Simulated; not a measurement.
# Charge state +3 of H_C in SiC (P6_3mc), part 2 of 2

One charge state (+3) of a hydrogen on a lattice site in SiC (P6_3mc), run in a cell of 108 host atoms with 1 C taken out and 1 H put in.

Plane-wave PAW DFT, r2SCAN and HSE06; relaxation and single points of a defect supercell at fixed charge in a uniform background.

So far: The structure; Relaxation, r2SCAN.

In doubt: a hybrid run on one k-point, which bears on gaps, levels and energies.

### 3. Relaxing the atoms, HSE06

Level of this step: plane-wave PAW DFT, HSE06; relaxation of all atoms of a supercell at fixed charge in a uniform background; PAW set soft_1.

A change of functional changes the forces, most of all where a carrier localises, so the structure is relaxed again under HSE06.

Input file qp3.hrelax/input.yaml:

```yaml
crystal:
  checkpoint: "../qp3.relax.run"
  host: checkpoint
total_charge: 3
basis:
  ecutwfc: 420
  xc_grid: 2
hamiltonian:
  xc: hse06
  pseudopotentials: { kind: paw, paw: { folder: soft_1 } }
kpoints:
  mp_grid: { grid: [1, 1, 1], shift: [0.25, 0.25, 0.25] }
scf:
  occupations: { method: fixed }
  max_iter: 60
output:
  forces: true
  charged_corrections:
    epsilon: [7.09, 7.09, 7.35]
    static_epsilon: [10.43, 10.43, 10.95]
    defect_position: [0.555556, 0.444444, 0.541529]
relax:
  f_tol: 0.03
  max_steps: 40
  escape_saddle: false
checkpoint:
  write: "../qp3.hrelax.run"
  compress: false
  write_wavefunctions: true
  write_every: 100000
```

On the command line:

```sh
$ dft run input.yaml --threads 8 --pin off --max-ram 18841MiB --backend cpu --events-out ev --progress --plain --runs-dir out
```

Numbers of over 12 decimals in the logs are rounded to 6 here.

Log:

```text
[...]
Warning: kpoints.mp_grid.shift: disabling space-group detection — at a shift other than 0 and half a step a hybrid functional's run that is held to the crystal's symmetry can end above its lowest state, and by default nothing tells of it, so the full k-mesh [...]
crystal.checkpoint: the structure is that of <dir>, a `relax` run, at its step 12: its result, under r2scan at a charge of 3 e; 108 atoms read, 0 with a starting moment; this deck's functional is hse06; no density is read with it (checkpoint.read); [...]
exact exchange: scf.exx.singularity resolves to wigner_seitz, which cuts the screened interaction at the faces of the exchange supercell's Wigner-Seitz cell, so that each pair interacts once, at the shortest of its separations (the periodic images that this [...]
[...]
davidson cushion auto → on  (no smearing: the cushion is to keep the highest requested band from converging to the state above it; pin scf.eigensolver.cushion to override)
Crystal: 108 atoms, lattice volume = 1116.095 Å³
Basis set: ecut = 420 eV, 21747 PW (Γ), exchange–correlation on 128×128×216 points (8 copies of the dense FFT grid, shifted against one another)
Bands: 321, of which v1, the nominal top of the filled ones, is band 213 counted from 1 (212 counted from 0)
Symmetry: 1 space group operations
k-points: 1
[...]
SCF iter   1: F=—  HF=-47788.138668 eV  |F-HF|=—  |Δ(HF+E_count)|=         —  Δρ=1.41e-1  dr2=2.81e2  ethr=1.00e-1  ⟨swp⟩=5.0  Hψ=1270  notcnv=0
[...]
SCF iter  16: F=-47702.657805 eV  HF=-47702.657805 eV  |F-HF|=2.84e-8  |Δ(HF+E_count)|=   4.91e-8  Δρ=1.92e-6  dr2=6.28e-8  ethr=4.83e-11  ⟨swp⟩=5.0  Hψ=985  notcnv=0
SCF 1 converged in 16 iterations: F = -47702.657805 eV  dr2 = 6.28e-8
[...]
Exchange kernel: α = 0.2500, screened, ω = 0.2079 Å⁻¹, Wigner–Seitz truncation, v(0) = 889.3180 eV·Å³, q-mesh 1×1×1, nearest image of the exchange supercell L = 9.24 Å, pair-density grid 40×40×72, without the augmentation charges, whose exchange is taken in [...]
Frozen-core exchange: fock
[...]
SCF iter   9: F=-47736.825531 eV  HF=-47736.825530 eV  |F-HF|=5.99e-7  |Δ(HF+E_count)|=   3.62e-5  Δρ=1.58e-5  dr2=1.02e-5  ethr=3.15e-8  ⟨swp⟩=3.0  Hψ=801  notcnv=0
SCF 2 stopped early in 9 iterations: F = -47736.825531 eV  dr2 = 1.02e-5
  Residual-converged pass: ⟨swp⟩=4.0  Hψ=972  notcnv=0  max |occ|·‖R‖ = 3.2e-6 eV (tolerance 6.7e-6 eV)  dr2=1.05e-5  dr2_onsite=1.25e-7  max |Δocc| = 0.0e0
hybrid outer 1: dexx = +1.457e-1 eV, tail = 5.29e-5 eV
SCF iter   1: F=—  HF=-47736.824756 eV  |F-HF|=—  |Δ(HF+E_count)|=         —  Δρ=1.58e-5  dr2=6.83e-6  ethr=6.21e-8  ⟨swp⟩=7.0  Hψ=831  notcnv=0
[...]
SCF iter   4: F=-47736.824756 eV  HF=-47736.824756 eV  |F-HF|=2.88e-8  |Δ(HF+E_count)|=   2.36e-8  Δρ=1.02e-6  dr2=3.39e-8  ethr=3.95e-11  ⟨swp⟩=4.0  Hψ=894  notcnv=0
SCF 3 converged in 4 iterations: F = -47736.824756 eV  dr2 = 3.39e-8
[...]
hybrid outer 2: dexx = +5.759e-7 eV, tail = 7.10e-8 eV, Δε = 5.77e-4 eV (about 2.83e-5 eV left of the loop's levels), ΔF = 2.49e-3 eV/Å (tail 4.79e-4)
relax step   1: F+E_penalty+E_count = -47736.82475652 eV  Δ(F+E_penalty+E_count) = +0.000e0 eV  max|allowed force component| = 1.398e-1 eV/Å  Δτ_max = 0.0000 Å  (29 SCF iters, accepted)
[...]
relax step   2: F+E_penalty+E_count = -47736.82675874 eV  Δ(F+E_penalty+E_count) = -2.002e-3 eV  max|allowed force component| = 5.185e-2 eV/Å  Δτ_max = 0.0171 Å  (10 SCF iters, dr2 threshold 1.22e-6 eV, accepted)
[...]
relax step   3: F+E_penalty+E_count = -47736.82722220 eV  Δ(F+E_penalty+E_count) = -4.635e-4 eV  max|allowed force component| = 1.428e-2 eV/Å  Δτ_max = 0.0036 Å  (12 SCF iters, accepted)
hybrid SCF converged: 2 outer / 12 inner (+0 warm-up), last move |dexx| = 1.98e-9 eV, tail = 1.46e-8 eV
Stability not checked: this state was not tested for a lower state beside it, because the functional holds exact exchange (a hybrid, or Hartree-Fock), whose exchange loop this test does not read (fock_operator; see scf.lower_state_search)
Free energy (F): -47736.827222 eV
[...]
Internal energy: -47736.827222 eV  (E = F + TS)
E sigma→0 (E₀):  -47736.827222 eV
Fermi energy:    8.605900 eV
[...]
--- Forces (eV/Å), atoms counted from 1 ---
  atom   1  Si    -0.00025566     0.00002787     0.00075072
  atom   2  Si     0.00130877     0.00225868    -0.00418106
  [... 8 atoms left out ...]
  atom  11  C     -0.00352876     0.00914043    -0.00533462
  [... 11 atoms left out ...]
  atom  23  C      0.01302398    -0.00707069    -0.00409973
  [... 23 atoms left out ...]
  atom  47  C      0.00461473    -0.00390880    -0.00135294
  [... 3 atoms left out ...]
  atom  51  Si    -0.00113777     0.00080499     0.00551733
  [... 1 atom left out ...]
  atom  53  Si    -0.00444701     0.00137650    -0.00220804
  [... 5 atoms left out ...]
  atom  59  H      0.00792847    -0.00427362    -0.00346118
  [... 11 atoms left out ...]
  atom  71  C      0.01176924    -0.00757729    -0.00308373
  [... 17 atoms left out ...]
  atom  89  Si    -0.00942009     0.00517834     0.00290654
  [... 5 atoms left out ...]
  atom  95  C      0.00643770    -0.00253647    -0.00142942
  [... 5 atoms left out ...]
  atom 101  Si    -0.00293451     0.00247874    -0.00192116
  [... 7 atoms left out ...]
  max |Σ_I F_I| component: 7.22e-5 eV/Å
[...]
--- Band table (eV) ---
[...]
guard bands above this table: 30 of the run's 321 bands. The solve was not asked for them (output.publish_guard_bands: true or output.eigenvalues: true publishes all)
--- Relaxed structure (3 steps of the walk, 3 accepted, 0 SCFs on fresh bases) ---
  F+E_penalty+E_count = -47736.82722220 eV   max|allowed force component| = 1.428e-2 eV/Å
  atoms:
    - { symbol: Si, position: [0.111282, 0.221598, 0.834270] }
    - { symbol: Si, position: [0.221465, 0.108398, 0.330674] }
    [... 8 atoms left out ...]
    - { symbol: C, position: [0.223419, 0.111141, 0.542230] }
    [... 11 atoms left out ...]
    - { symbol: C, position: [0.224955, 0.446887, 0.542399] }
    [... 23 atoms left out ...]
    - { symbol: C, position: [0.554084, 0.111798, 0.542271] }
    [... 3 atoms left out ...]
    - { symbol: Si, position: [0.556784, 0.444034, 0.689651] }
    [... 1 atom left out ...]
    - { symbol: Si, position: [0.296500, 0.314789, 0.492008] }
    [... 5 atoms left out ...]
    - { symbol: H, position: [0.574993, 0.427187, 0.531835] }
    [... 11 atoms left out ...]
    - { symbol: C, position: [0.554077, 0.776064, 0.542363] }
    [... 17 atoms left out ...]
    - { symbol: Si, position: [0.674732, 0.326353, 0.495905] }
    [... 5 atoms left out ...]
    - { symbol: C, position: [0.889272, 0.446875, 0.542291] }
    [... 5 atoms left out ...]
    - { symbol: Si, position: [0.685800, 0.703869, 0.492068] }
    [... 7 atoms left out ...]
```

Elapsed: 7.3 min, on 8 threads of Arm Neoverse V2, shared host; peak memory 3.4 GiB.

Relaxation path:

```csv
step,energy less that of the first step (eV),largest force component (eV/Å)
1,0.0000,0.1398
2,-0.0020,0.0519
3,-0.0025,0.0143
```

The atoms that moved most (Å):

```csv
atom,dx,dy,dz,length
Si51,0.001,0.000,0.013,0.013
Si53,-0.008,-0.005,-0.004,0.010
Si101,0.001,0.009,-0.004,0.010
```

The largest force component ends at 0.0143 eV/Å, within the tolerance of 0.03 eV/Å. The energy fell by 0.00 eV.

Neighbours of H59 at the end:

```csv
atom,distance (Å)
Si89,1.694
Si101,2.307
Si53,2.321
Si51,2.401
C92,2.799
C95,2.821
C47,2.826
Si50,3.036
C104,3.076
C56,3.083
C107,3.087
```

### 4. Levels and charges at this geometry

This run also reports how far each state near the gap is spread.

Input file qp3.hybq/input.yaml:

```yaml
crystal:
  checkpoint: "../qp3.hrelax.run"
  host: checkpoint
total_charge: 3
basis:
  ecutwfc: 420
  xc_grid: 2
hamiltonian:
  xc: hse06
  pseudopotentials: { kind: paw, paw: { folder: soft_1 } }
kpoints:
  mp_grid: { grid: [1, 1, 1], shift: [0.25, 0.25, 0.25] }
scf:
  occupations: { method: fermi_dirac, width: 0.01 }
  max_iter: 60
output:
  forces: true
  charged_corrections:
    epsilon: [7.09, 7.09, 7.35]
    static_epsilon: [10.43, 10.43, 10.95]
    defect_position: [0.555556, 0.444444, 0.541529]
  eigenvalues: true
  eigenstates: { localisation: true }
  populations: true
checkpoint:
  read: "../qp3.hrelax.run"
  write: "../qp3.hybq.run"
  compress: false
  write_wavefunctions: false
  write_every: 100000
```

Log:

```text
[...]
Warning: checkpoint.read: where the exact-exchange loop starts from the saved orbitals it accepts no state on its first cycle, because this run fills its levels by another recipe than the state's run did (scf.occupations, or the total moment that [...]
[...]
Crystal: 108 atoms, lattice volume = 1116.095 Å³
Basis set: ecut = 420 eV, 21747 PW (Γ), exchange–correlation on 128×128×216 points (8 copies of the dense FFT grid, shifted against one another)
Bands: 321, of which v1, the nominal top of the filled ones, is band 213 counted from 1 (212 counted from 0)
Symmetry: 1 space group operations
k-points: 1
[...]
Stability of the state it starts from, as read at its close in the unpolarized treatment: not read, because the functional holds exact exchange (a hybrid, or Hartree-Fock), whose exchange loop this test does not read (fock_operator)
[...]
Frozen-core exchange: fock
[...]
atom  89  Si    -0.00942242     0.00518146     0.00290132
  [... 5 atoms left out ...]
  atom  95  C      0.00643638    -0.00253198    -0.00141811
[...]
atom 101  Si    -0.00293384     0.00245754    -0.00191685
[...]
max |Σ_I F_I| component: 2.07e-5 eV/Å
[...]
F Makov-Payne    = n/a  (the rows are of the electrons' constant alone; dft place-levels tells what screens the charge)
[...]
--- Band table (eV) ---
[...]
--- Löwdin populations: 108 sites ---
  site symbol       q [e]
     0     Si      2.9371
     1     Si      2.9378
[...]
10      C      4.9348
[...]
22      C      4.9177
[...]
46      C      4.9182
[...]
50     Si      2.9210
  [... 1 atom left out ...]
    52     Si      2.8952
[...]
58      H      1.1724
[...]
70      C      4.9178
  [... 17 atoms left out ...]
    88     Si      3.0199
  [... 5 atoms left out ...]
    94      C      4.9181
  [... 5 atoms left out ...]
   100     Si      2.8978
  [... 7 atoms left out ...]
  spilling = 0.009929 (of n_electrons = 426.000000)
[key lines of the parts left out:]
Free energy (F): -47736.827222 eV
Fermi energy:    9.829595 eV
```

It took 2.4 min on 8 threads; peak memory 3.8 GiB.

In the SCF lines HF is the Harris–Foulkes energy and dr2 the Hartree energy of the density residual, in eV; the loop may stop once dr2 is under the threshold and the program's other checks hold. Hψ counts applications of the Hamiltonian.

States next to the filling edge at the first k-point, on the run's own zero (eigenstates.tsv). The participation number counts the atoms that a state is spread over, of 108; bands count from 0.

```csv
spin,band,energy (eV),occupation,participation,largest share on,share
both,207,8.123,2.00,63.2,C79,0.03
both,208,8.192,2.00,54.9,C58,0.04
both,209,8.313,2.00,59.6,C96,0.04
both,210,8.392,2.00,57.6,C24,0.05
both,211,8.443,2.00,53.3,C72,0.04
both,212,8.606,2.00,56.4,C36,0.03
both,213,11.053,0.00,14.0,Si53,0.14
both,214,11.215,0.00,16.1,H59,0.14
both,215,11.645,0.00,13.2,Si51,0.22
both,216,12.150,0.00,56.6,Si89,0.05
both,217,12.409,0.00,97.1,H59,0.02
```

Under HSE06 at one point at (¼, ¼, ¼), the highest filled state is spread over 56 of 108 atoms, and the lowest empty one, 2.45 eV above it, is spread over 14 of 108 atoms.

Valence electrons by atom (Löwdin), nearest atoms first, with the excess over far atoms of the same element, which can also hold differences between inequivalent host sites (the log counts sites from 0):

```csv
atom,distance from the centre (Å),electrons,excess
H59,0.33,1.172,-
Si89,2.02,3.020,0.074
Si53,2.20,2.895,-0.050
Si101,2.21,2.898,-0.048
Si51,2.24,2.921,-0.025
C23,3.06,4.918,-0.022
C47,3.07,4.918,-0.022
C71,3.07,4.918,-0.022
```

### 5. Results

```
charge                                                                 : +3
total moment                                                           : none, the run has no spin polarisation
energy gained in the first finished relaxation of this state as set up : 5.73 eV, from the randomly displaced start
largest displacement from the ideal sites (HSE06)                      : 0.35 Å, counted against the far atoms
neighbours of H59 (HSE06)                                              : Si 1.69, Si 2.31, Si 2.32, Si 2.40, C 2.80, C 2.82, C 2.83 Å
move of H59 off its site                                               : 0.32 Å
highest filled state at the first k-point                              : spread over 56 of 108 atoms
lowest empty state at the first k-point                                : 2.45 eV above it, spread over 14 of 108 atoms
```

What this shows: At charge +3 the cell relaxes by 5.73 eV from its start (a figure that depends in part on that start) in its first finished relaxation; after the last one (HSE06) atoms stand up to 0.35 Å from the ideal sites; at the first k-point the highest filled state is spread over 56 of 108 atoms and the lowest empty one lies 2.45 eV above it. The energy fell by 5.733 eV from the randomly displaced start; against the sites as typed, Si51 ends farthest off, by 0.34 Å, once the mean shift is taken out. Under HSE06, first to last step the energy falls by 0.002 eV; the largest move, 0.013 Å, is that of Si51. Keep in mind: one k-point off the zone centre stands for the whole zone.

[Logs are printed without paths, hosts, clocks, repeated set-up lines and the standing remarks that a program may print on its own settings, such as how far it seeks lower states.]

[Hosts, paths, dates, database ids (printed as entryN), source tags and the programs' standing remarks are cut or masked in the printed files.]

[A defect's name tells the site on which it was built; relaxed atoms can leave that site.]

[For some hosts the program warned that the k-mesh of the response run may be too coarse for force constants and the static dielectric constant; such warnings are not shown here.]
